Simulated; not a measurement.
**Cu2O (Pn-3m): the host for defect calculations**

Aim: the runs on the perfect crystal Cu2O (Pn-3m) that a defect calculation needs first.

Calculated with an electronic-structure code; plane-wave PAW DFT, PBEsol; relaxation of the host's cell and atoms; PAW set soft_1, in the first sound run; inputs show where later runs differ.

Report form: the programs' logs are mostly left out.

### Step 1. The structure

It takes space group Pn-3m (No. 224, cubic). The conventional cell has a = 4.220 Å, b = 4.220 Å, c = 4.220 Å, α = 90.00°, β = 90.00°, γ = 90.00°. Nearest to Cu lie 2 O at 1.83 Å. O has 4 Cu at 1.83 Å nearest. Farther neighbours and most contacts between anions are not listed.

### Step 2. Host cell relaxation

Cell and atoms are relaxed together, until forces and stress fall under their thresholds.

cell/input.yaml

```yaml
crystal:
  lattice:
    - [4.22, 0.0, 0.0]
    - [0.0, 4.22, 0.0]
    - [0.0, 0.0, 4.22]
  atoms:
    - { symbol: Cu, position: [0.25, 0.25, 0.25] }
    - { symbol: Cu, position: [0.75, 0.75, 0.25] }
    - { symbol: Cu, position: [0.75, 0.25, 0.75] }
    - { symbol: Cu, position: [0.25, 0.75, 0.75] }
    - { symbol: O, position: [0.0, 0.0, 0.0] }
    - { symbol: O, position: [0.5, 0.5, 0.5] }
basis:
  ecutwfc: 420
  xc_grid: 2
hamiltonian:
  xc: pbesol
  pseudopotentials: { kind: paw, paw: { folder: soft_1 }, xc_functional: pbe }
kpoints:
  mp_grid: { grid: [7, 7, 7] }
scf:
  occupations: { method: fixed }
  max_iter: 100
relax:
  f_tol: 0.005
  max_steps: 60
  cell: {}
output:
  forces: true
  stress: true
checkpoint:
  write: "../cell.run"
  compress: false
  write_wavefunctions: false
  write_every: 100000
```

Started as:

```bash
dft run input.yaml --threads 32 --pin off --max-ram 56524MiB --backend cuda --events-out ev --progress --plain --runs-dir out --max-vram 78GiB
```

Wall time 2.6 s (1 × NVIDIA GB200 with 32 threads of Arm Neoverse V2, shared host); peak memory 1.1 GiB; 6.2 s of CPU time.

Little changed from the start: no atom moved by 0.005 Å and no cell edge by 0.1 %.

This step gave:

* pressure: 0.004626 GPa

### Step 3. Dielectric tensors of the host

The response to a uniform electric field gives the electronic dielectric tensor.

This step: plane-wave PAW DFPT, PBEsol; dielectric tensors, Born charges and zone-centre modes of the host; PAW set soft_1.

eps/input.yaml

```yaml
crystal:
  lattice:
    - [4.2221222976, 0.0, 0.0]
    - [0.0, 4.2221222976, 0.0]
    - [0.0, 0.0, 4.2221222976]
  atoms:
    - { symbol: Cu, position: [0.25, 0.25, 0.25] }
    - { symbol: Cu, position: [0.75, 0.75, 0.25] }
    - { symbol: Cu, position: [0.75, 0.25, 0.75] }
    - { symbol: Cu, position: [0.25, 0.75, 0.75] }
    - { symbol: O, position: [0.0, 0.0, 0.0] }
    - { symbol: O, position: [0.5, 0.5, 0.5] }
basis:
  ecutwfc: 420
hamiltonian:
  xc: pbesol
  pseudopotentials: { kind: paw, paw: { folder: soft_1 }, xc_functional: pbe }
kpoints:
  mp_grid: { grid: [6, 6, 6] }
scf:
  occupations: { method: fixed }
  max_iter: 100
phonons:
  method: dfpt
  dielectric: true
  rigid_motions: translations
```

Elapsed: 15 s, on 1 × NVIDIA GB200 with 32 threads; peak memory 1.9 GiB; 99 s of CPU time.

Electronic dielectric tensor:

```
9.75 0.00 0.00
0.00 9.75 0.00
0.00 0.00 9.75
```

Static dielectric tensor:

```
10.68  0.00  0.00
 0.00 10.68  0.00
 0.00  0.00 10.68
```

The electronic dielectric tensor is isotropic, 9.75. The static dielectric tensor is isotropic, 10.68.

### Step 4. Primitive cell on a dense mesh

A dense mesh gives the host's converged energy, against which the supercell's sampling is tested.

This step: plane-wave PAW DFT, PBEsol; single point of the host's primitive cell on a dense mesh; PAW set soft_1.

dense/input.yaml, as its differences from eps/input.yaml of step 3:

```diff
@@ -14,2 +14,3 @@
   ecutwfc: 420
+  xc_grid: 2
 hamiltonian:
@@ -18,9 +19,5 @@
 kpoints:
-  mp_grid: { grid: [6, 6, 6] }
+  mp_grid: { grid: [7, 7, 7] }
 scf:
-  occupations: { method: fixed }
-  max_iter: 100
-phonons:
-  method: dfpt
-  dielectric: true
-  rigid_motions: translations
+  occupations: { method: fermi_dirac, width: 0.01 }
+  max_iter: 80
```

Run time: 0.95 s. Hardware: 1 × NVIDIA GB200 with 32 threads; peak memory 1.1 GiB; 2.2 s of CPU time.

### Step 5. Self-consistent run

This step: plane-wave PAW DFT, PBEsol; single point of the defect-free supercell, a test of its k-points; PAW set soft_1.

System of this step: Cu2O (Pn-3m). The cell holds 96 atoms: 64 Cu and 32 O. Its edges and angles: a = 11.942 Å, b = 11.942 Å, c = 11.942 Å, α = 60.0°, β = 60.0°, γ = 60.0°.

pristine.sampling/input.yaml

```yaml
crystal:
  lattice:
    - [0.0, 8.4442445951, 8.4442445951]
    - [8.4442445951, 0.0, 8.4442445951]
    - [8.4442445951, 8.4442445951, 0.0]
  atoms:
    - { symbol: Cu, position: [0.0625, 0.0625, 0.0625] }
    - { symbol: Cu, position: [0.3125, 0.3125, 0.3125] }
    - { symbol: Cu, position: [0.0625, 0.0625, 0.3125] }
    - { symbol: Cu, position: [0.3125, 0.3125, 0.0625] }
    - { symbol: Cu, position: [0.0625, 0.3125, 0.0625] }
    - { symbol: Cu, position: [0.3125, 0.0625, 0.3125] }
    - { symbol: Cu, position: [0.0625, 0.3125, 0.3125] }
    - { symbol: Cu, position: [0.3125, 0.0625, 0.0625] }
    - { symbol: O, position: [0.0, 0.0, 0.0] }
    - { symbol: O, position: [0.25, 0.25, 0.25] }
    - { symbol: O, position: [0.125, 0.125, 0.125] }
    - { symbol: O, position: [0.375, 0.375, 0.375] }
    - { symbol: Cu, position: [0.0625, 0.0625, 0.5625] }
    - { symbol: Cu, position: [0.3125, 0.3125, 0.8125] }
    - { symbol: Cu, position: [0.0625, 0.0625, 0.8125] }
    - { symbol: Cu, position: [0.3125, 0.3125, 0.5625] }
    - { symbol: Cu, position: [0.0625, 0.3125, 0.5625] }
    - { symbol: Cu, position: [0.3125, 0.0625, 0.8125] }
    - { symbol: Cu, position: [0.0625, 0.3125, 0.8125] }
    - { symbol: Cu, position: [0.3125, 0.0625, 0.5625] }
    - { symbol: O, position: [0.0, 0.0, 0.5] }
    - { symbol: O, position: [0.25, 0.25, 0.75] }
    - { symbol: O, position: [0.125, 0.125, 0.625] }
    - { symbol: O, position: [0.375, 0.375, 0.875] }
    - { symbol: Cu, position: [0.0625, 0.5625, 0.0625] }
    - { symbol: Cu, position: [0.3125, 0.8125, 0.3125] }
    - { symbol: Cu, position: [0.0625, 0.5625, 0.3125] }
    - { symbol: Cu, position: [0.3125, 0.8125, 0.0625] }
    - { symbol: Cu, position: [0.0625, 0.8125, 0.0625] }
    - { symbol: Cu, position: [0.3125, 0.5625, 0.3125] }
[... 60 atom lines left out ...]
    - { symbol: Cu, position: [0.5625, 0.8125, 0.8125] }
    - { symbol: Cu, position: [0.8125, 0.5625, 0.5625] }
    - { symbol: O, position: [0.5, 0.5, 0.5] }
    - { symbol: O, position: [0.75, 0.75, 0.75] }
    - { symbol: O, position: [0.625, 0.625, 0.625] }
    - { symbol: O, position: [0.875, 0.875, 0.875] }
basis:
  ecutwfc: 420
  xc_grid: 2
hamiltonian:
  xc: pbesol
  pseudopotentials: { kind: paw, paw: { folder: soft_1 }, xc_functional: pbe }
kpoints:
  mp_grid: { grid: [1, 1, 1], shift: [0.25, 0.25, 0.25] }
scf:
  occupations: { method: fermi_dirac, width: 0.01 }
  max_iter: 80
```

The job ended after 2.2 s (1 × NVIDIA GB200 with 32 threads; peak memory 1.4 GiB; 4.8 s of CPU time).

Numbers from this step:

```
energy over dense mesh : 0.002902 eV/atom
```

### Step 6. Defect free supercell relaxed from its symmetric sites

This cell, the one that will hold the defects, is built from the relaxed host. Its coarser k-points can move the atoms a little, so it is relaxed from the symmetric sites, as the reference for the test of stability.

This step: plane-wave PAW DFT, PBEsol; relaxation of the defect-free supercell from its symmetric sites; PAW set soft_1.

pristine.symmetric/input.yaml, as its differences from pristine.sampling/input.yaml of step 5:

```diff
@@ -54 +54,12 @@
   max_iter: 80
+output:
+  forces: true
+relax:
+  f_tol: 0.01
+  max_steps: 60
+  escape_saddle: false
+checkpoint:
+  write: "../pristine.symmetric.run"
+  compress: false
+  write_wavefunctions: false
+  write_every: 100000
```

The job ended after 3.7 s (1 × NVIDIA GB200 with 32 threads; peak memory 1.4 GiB; 7.8 s of CPU time).

Hardly anything moved in the relaxation; the energy changed by under 0.2 meV an atom.

### Step 7. Defect free supercell relaxed from displaced atoms

This step: plane-wave PAW DFT, PBEsol; relaxation of the defect-free supercell from random displacements, a test of the host's stability; PAW set soft_1.

pristine.rattled/input.yaml, as its differences from pristine.symmetric/input.yaml of step 6:

```diff
@@ -58,6 +58,6 @@
   f_tol: 0.01
-  max_steps: 60
-  escape_saddle: false
+  max_steps: 120
+  random_displacement: { amplitude: 0.08, seed: 2784 }
 checkpoint:
-  write: "../pristine.symmetric.run"
+  write: "../pristine.rattled.run"
   compress: false
```

The job ended after 8.9 s (1 × NVIDIA GB200 with 32 threads; peak memory 1.4 GiB).

Step by step:

```csv
step,energy less that of the first step (eV),largest force component (eV/Å)
1,0.0000,3.0430
2,-2.1870,2.0108
3,-4.1603,0.0290
4,-4.1603,0.0289
5,-4.1619,0.0207
6,-4.1625,0.0045
7,-4.1625,0.0046
```

The relaxation ends 43 meV an atom lower than the displaced start, with a largest force component of 0.0046 eV/Å.

### Step 8. Results

```yaml
primitive_cell_vectors_lengths: 4.222, 4.222, 4.222 Å
electronic_dielectric_constant: 9.75
static_dielectric_constant: 10.68
gap_on_the_k_mesh_of_the_response_run_pbesol: 0.56 eV
supercell_relaxed_in_its_symmetry_less_the_displaced_and_relaxed_one: 0.000 eV
energy_an_atom_at_one_point_at_less_that_on_the_dense_mesh: 0.003 eV
```

What this shows: Step 7: The energy fell by 4.163 eV from the randomly displaced start; the atoms end within 0.005 Å of the sites as typed, once the mean shift is taken out. The displaced cell ends within 0.01 eV of the symmetric one relaxed in its symmetry, so no lower structure shows in this supercell. The k-mesh can miss the band edges, so this gap is an upper bound at this level. All at zero temperature.

[Logs are printed without paths, hosts, clocks, repeated set-up lines and the standing remarks that a program may print on its own settings, such as how far it seeks lower states.]

[Hosts, paths, dates, database ids (printed as entryN), source tags and the programs' standing remarks are cut or masked in the printed files.]

[Runs of the host that timed out are not shown.]

[For some hosts the program warned that the k-mesh of the response run may be too coarse for force constants and the static dielectric constant; such warnings are not always shown.]

[The program warned that the k-mesh of a response run behind this text may be too coarse: force constants, and the static dielectric constant and all else formed from them, are not shown converged.]
